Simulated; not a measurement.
```
! title: CrPdO2 (R-3m): electron–phonon coupling and resistivity
! method: DFT PBEsol, scalar-relativistic, plane waves, PAW; PAW set soft_1
! program: unnamed code
! settings of one run: cutoff 420 eV, 18×18×18 k-mesh, Gaussian occupations, smearing width 0.15 eV, collinear spin, 24×24×24 scattering mesh, 6×6×6 q-mesh, PAW set soft 1, starting moments 2.48 0 0 0 μB
! cost: 6 runs, 13 min in all on 1 × NVIDIA GB200 with 16 threads of Arm Neoverse V2, shared host (the runs of this entry)
! notes: The run is spin-polarised, with a total moment of 2.85 μB a cell (absolute 2.91). The program’s warnings: phonon interpolation lacks quadrupole term. By the run’s own test, which takes the component that moves most, the resistivity at 300 K moves by 8 % between its two finest scattering meshes, so it is not converged. In the run quoted no mode is imaginary at the wavevectors of the 6×6×6 mesh; wavevectors off that mesh are interpolated. Only scattering by harmonic phonons counts; impurities, grain boundaries, magnons and spin disorder and thermal expansion are left out. The magnetic order is the one started from and need not be the ground state.
! run: PBEsol, q 6×6×6, k 18×18×18, scattering 24×24×24
! coupling constant λ: spin up: 0.133; spin down: 0.0920
! log mean phonon energy ħω_log: spin up: 32.7 meV; spin down: 26.9 meV
! states at the Fermi level: spin up: 0.528 states/eV/spin/cell; spin down: 0.395 states/eV/spin/cell
! resistivity at 300 K: 7.75, 7.75, 85.5 μΩ cm (xx, yy, zz)
! Drude plasma energy: spin up: 2.31, 2.31, 0.412 eV (xx, yy, zz); spin down: 2.82, 2.82, 0.979 eV (xx, yy, zz)
! resistivity times mean free path: 18.1, 18.1, 147 × 10⁻¹⁶ Ω m² (xx, yy, zz)
! Hall coefficient at 300 K: -34, -34, -16 (field along x, y, z) × 10⁻¹¹ m³/C
! change between its two finest scattering meshes: λ 38 %, resistivity at 300 K 8 %
! time of that run: 9.1 min
CELL_PARAMETERS angstrom
1.45949 0.84264 5.97760
-1.45949 0.84264 5.97760
0.00000 -1.68528 5.97760
ATOMIC_POSITIONS crystal
Cr 0.50000 0.50000 0.50000
Pd 0.00000 0.00000 0.00000
O 0.88842 0.88842 0.88842
O 0.11158 0.11158 0.11158
```

[Logs are printed without paths, hosts, clocks, repeated set-up lines and the standing remarks that a program may print on its own settings, such as how far it seeks lower states.]

[Hosts, paths, dates, database ids (printed as entryN), source tags and the programs' standing remarks are cut or masked in the printed files.]
